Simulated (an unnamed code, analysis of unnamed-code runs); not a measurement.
# Does Tl_Zn go to the (100) surface of ZnF2?, part 2 of 2

How does the energy of Tl_Zn change with depth under the (100) face of ZnF2? Model: a cell of 72 host atoms with 1 Zn taken out and 1 Tl put in, a symmetric slab with vacuum.

unnamed code; plane-wave PAW DFT, PBE; a slab with vacuum, neutral defects.

So far. Step 2 (The clean slab): On a dense mesh the slab's energy differs by under 1 meV an atom, so the sampling is kept; the layers are compared at one sampling, where most of this error should cancel, which was not tested. Step 3 (Does the supercell reconstruct?): Atoms end at most 0.01 Å from the small cell's positions, so the small cell's structure is at least a local minimum.

### Step 4. The defect, layer by layer (continued)

Level of this step: plane-wave PAW DFT, PBE, periodic cell with vacuum; relaxation of a neutral defect in a slab; PAW set soft_1 (unnamed code).

Relaxation path:

```
step  energy less that of the first step (eV)  largest force component (eV/Å)
   1                                   0.0000                          3.1635
   2                                  -2.1973                          1.3961
   3                                  -3.0762                          0.5066
   4                                  -3.1998                          0.1891
   5                                  -3.1675                          0.5224
   6                                  -3.2443                          0.0663
   7                                  -3.2601                          0.0355
   8                                  -3.2659                          0.0348
   9                                  -3.2676                          0.0198
```

Relaxation step 5 was tried and not accepted.

The atoms that moved most (Å, from the sites as typed, ahead of the random displacement, the mean shift of all atoms taken out):

```
atom      dx      dy      dz  length
Tl40  -0.269   0.002   0.593   0.651
 F58   0.196   0.326   0.174   0.418
 F34   0.196  -0.321   0.174   0.415
 F72  -0.050   0.207   0.029   0.215
 F48  -0.049  -0.206   0.029   0.214
Zn64   0.023   0.073  -0.067   0.102
Zn16   0.023  -0.070  -0.067   0.099
 F33  -0.007   0.000   0.077   0.078
```

Neighbours of Tl40 at the end:

```
atom  distance (Å)
 F34         2.241
 F58         2.242
 F72         2.444
 F48         2.444
 F33         2.606
Zn64         3.285
Zn16         3.285
 F45         3.753
```

All relaxations:

```
layer  depth (Å)  moment (μB)    outcome  structures computed  largest displacement from the input (Å)  time
    1       1.01            1  converged                    9                                     0.65  18 s
    2       3.47            1  converged                    8                                     0.72  14 s
```

The relaxation ends 45 meV an atom lower than the displaced start, with a largest force component of 0.020 eV/Å.

### Step 5. Energies and states

Single points on the relaxed structures give the energies, all at one sampling, and show where the defect's states lie.

layer1_M1.point.pbe/input.yaml reads:

```yaml
crystal:
  lattice:
    - [0.0, 9.39867, 0.0]
    - [-9.405888, 0.0, 0.0]
    - [0.0, 0.0, 22.0]
  atoms:
    - { symbol: Zn, position: [0.16719752, 0.2362801, 0.33115176] }
    - { symbol: Zn, position: [0.33506884, -0.0077488, 0.44317562] }
[... 30 atom lines left out ...]
    - { symbol: F, position: [0.6673734, 0.35000589, 0.59901661] }
    - { symbol: F, position: [0.46629874, 0.40310434, 0.72100274] }
[... 5 atom lines left out ...]
    - { symbol: Tl, position: [0.66738149, 0.5148788, 0.69422378] }
[... 7 atom lines left out ...]
    - { symbol: F, position: [0.47873452, 0.61181315, 0.62992728] }
[... 9 atom lines left out ...]
    - { symbol: F, position: [0.868453, 0.40306779, 0.72100064] }
[... 13 atom lines left out ...]
    - { symbol: F, position: [0.85598853, 0.6118034, 0.62992652] }
basis:
  ecutwfc: 420
  xc_grid: 2
hamiltonian:
  xc: pbe
  pseudopotentials: { kind: paw, paw: { folder: soft_1 } }
kpoints:
  mp_grid: { grid: [2, 2, 1] }
magnetization:
  spin_polarized: true
  initial_magnetization: 1
  spin_locking: { lock_magnetization: hard }
scf:
  occupations: { method: fermi_dirac, width: 0.01 }
  max_iter: 100
output:
  forces: true
  eigenvalues: true
  eigenstates: { localisation: true }
  populations: true
checkpoint:
  write: "../layer1_M1.point.pbe.run"
  compress: false
  write_wavefunctions: false
  write_every: 100000
```

The run is started by

```bash
> dft run input.yaml --threads 32 --pin off --max-ram 84787MiB --backend cuda --events-out ev --progress --plain --runs-dir out --max-vram 78GiB
```

Output:

```text
[...]
Crystal: 72 atoms, lattice volume = 1944.862 Å³
Basis set: ecut = 420 eV, 37993 PW (Γ), exchange–correlation on 128×128×300 points (8 copies of the dense FFT grid, shifted against one another)
Bands: 385, of which v1, the nominal top of the filled ones, is band 313 counted from 1 (312 counted from 0)
[...]
spin=Collinear: Resta preconditioning applied to the charge; magnetization (m = ρ↑ − ρ↓) channel mixes plain (no charge-response kernel on spin).
SCF iter   2: F=—  HF=-126617.453528 eV  |F-HF|=—  |Δ(HF+E_count)|=    3.01e1  Δρ=1.66e-2 (↑1.60e-2 ↓1.66e-2)  dr2=2.17e1  dr2_m=9.34e-2  M=1.000 μB ∫|m|=1.090 μB  β_m=0.39  ethr=3.10e-3  ⟨swp⟩=3.0  H [...]
[...]
SCF iter   9: F=—  HF=-126611.305669 eV  |F-HF|=—  |Δ(HF+E_count)|=   2.99e-3  Δρ=1.64e-5 (↑1.64e-5 ↓1.64e-5)  dr2=1.27e-5  dr2_m=4.96e-8  M=1.000 μB ∫|m|=1.078 μB  β_m=0.64  ethr=4.71e-9  ⟨swp⟩=2.0   [...]
SCF iter  10: F=—  HF=-126611.305666 eV  |F-HF|=—  |Δ(HF+E_count)|=   2.32e-6  Δρ=3.13e-6 (↑2.67e-6 ↓3.13e-6)  dr2=3.96e-7  dr2_m=3.99e-9  M=1.000 μB ∫|m|=1.078 μB  β_m=0.68  ethr=2.04e-9  ⟨swp⟩=2.0   [...]
[...]
SCF 1 converged in 11 iterations: F = -126611.305667 eV  dr2 = 3.88e-8
[...]
SCF converged after 11 iterations
[...]
--- Löwdin populations: 72 sites ---
[...]
spilling = 0.004549 (of n_electrons = 625.000000)
[...]
```

Run time: 6.2 s. Hardware: 1 × NVIDIA GB200 with 32 threads of Arm Neoverse V2, shared host; peak memory 3.5 GiB; 74 s of CPU time.

From eigenstates.tsv, first k-point; energies on the run's zero. The participation number counts the atoms that a state is spread over, of 72; bands count from 0.

| spin | band | energy (eV) | occupation | participation | largest share on | share |
| --- | --- | --- | --- | --- | --- | --- |
| down | 306 | -3.396 | 1.00 | 34.1 | F67 | 0.05 |
| down | 307 | -3.327 | 1.00 | 17.5 | F10 | 0.15 |
| down | 308 | -3.243 | 1.00 | 8.8 | F46 | 0.14 |
| down | 309 | -3.221 | 1.00 | 9.4 | F31 | 0.14 |
| down | 310 | -3.208 | 1.00 | 9.3 | F43 | 0.14 |
| down | 311 | -3.188 | 1.00 | 7.5 | F10 | 0.20 |
| down | 312 | -1.572 | 0.00 | 4.1 | Tl40 | 0.42 |
| down | 313 | 0.560 | 0.00 | 62.2 | Zn2 | 0.02 |
| down | 314 | 1.468 | 0.00 | 42.3 | Zn4 | 0.06 |
| down | 315 | 2.399 | 0.00 | 23.8 | Zn1 | 0.07 |
| down | 316 | 2.470 | 0.00 | 36.2 | Zn28 | 0.07 |
| up | 307 | -3.343 | 1.00 | 21.9 | F10 | 0.13 |
| up | 308 | -3.244 | 1.00 | 11.4 | F22 | 0.12 |
| up | 309 | -3.240 | 1.00 | 9.8 | F10 | 0.18 |
| up | 310 | -3.221 | 1.00 | 9.4 | F31 | 0.14 |
| up | 311 | -3.208 | 1.00 | 9.1 | F43 | 0.14 |
| up | 312 | -2.066 | 1.00 | 4.1 | Tl40 | 0.43 |
| up | 313 | 0.546 | 0.00 | 62.7 | Zn2 | 0.02 |
| up | 314 | 1.454 | 0.00 | 43.0 | Zn4 | 0.05 |
| up | 315 | 2.397 | 0.00 | 24.4 | Zn13 | 0.07 |
| up | 316 | 2.457 | 0.00 | 35.4 | Zn28 | 0.07 |
| up | 317 | 2.855 | 0.00 | 44.7 | Zn26 | 0.05 |

Under PBE, periodic cell with vacuum at the first k-point of a 2×2×1 Γ-centred mesh, the highest filled state is spin up, spread over 4 of 72 atoms, and the lowest empty one, 0.49 eV above it, is spin down, spread over 4 of 72 atoms.

The largest moments in the atoms' spheres: Tl40 0.16, F34 0.15, F58 0.15, F48 0.06, F72 0.06, F33 0.02 μB.

Against the clean slab and Zn (hcp) and Tl (hcp):

```
layer  depth (Å)  total moment (μB)  formation energy (eV)  against the deepest layer (eV)
    1       1.01                  1                   2.08                           -0.59
    2       3.47                  1                   2.67                            0.00
```

### Step 6. Results

```
highest less deepest of the layers obtained (PBE) : -0.59 eV
layer of the lowest energy (PBE)                  : 1
```

In words: Under PBE Tl_Zn is 0.59 eV lower in layer 1 than in layer 2, 3.5 Å down, so it segregates to the surface. At 600 K the Boltzmann factor between the best layer and the deepest is about 10^5 a site, entropy of vibration left out. The clean slab's gap at this sampling is 3.65 eV. Limits: neutral states alone; one site a layer, which need not be the same crystallographic site in every layer, at most four layers; one defect on one side of the slab, 9.4 Å from its images and with no dipole correction; the deepest layer of so thin a slab is not yet bulk, and the thickness was not varied; the in-plane lattice is the database's, not relaxed here; no adsorbates, no temperature.

[Logs are printed without paths, hosts, clocks, repeated set-up lines and the standing remarks that a program may print on its own settings, such as how far it seeks lower states.]

[Hosts, paths, dates, database ids (printed as entryN), source tags and the programs' standing remarks are cut or masked in the printed files.]

[Maps of the electrostatic potential energy from the unnamed code leave out the sawtooth potential of an applied field or a dipole correction, so their vacuum need not be flat.]
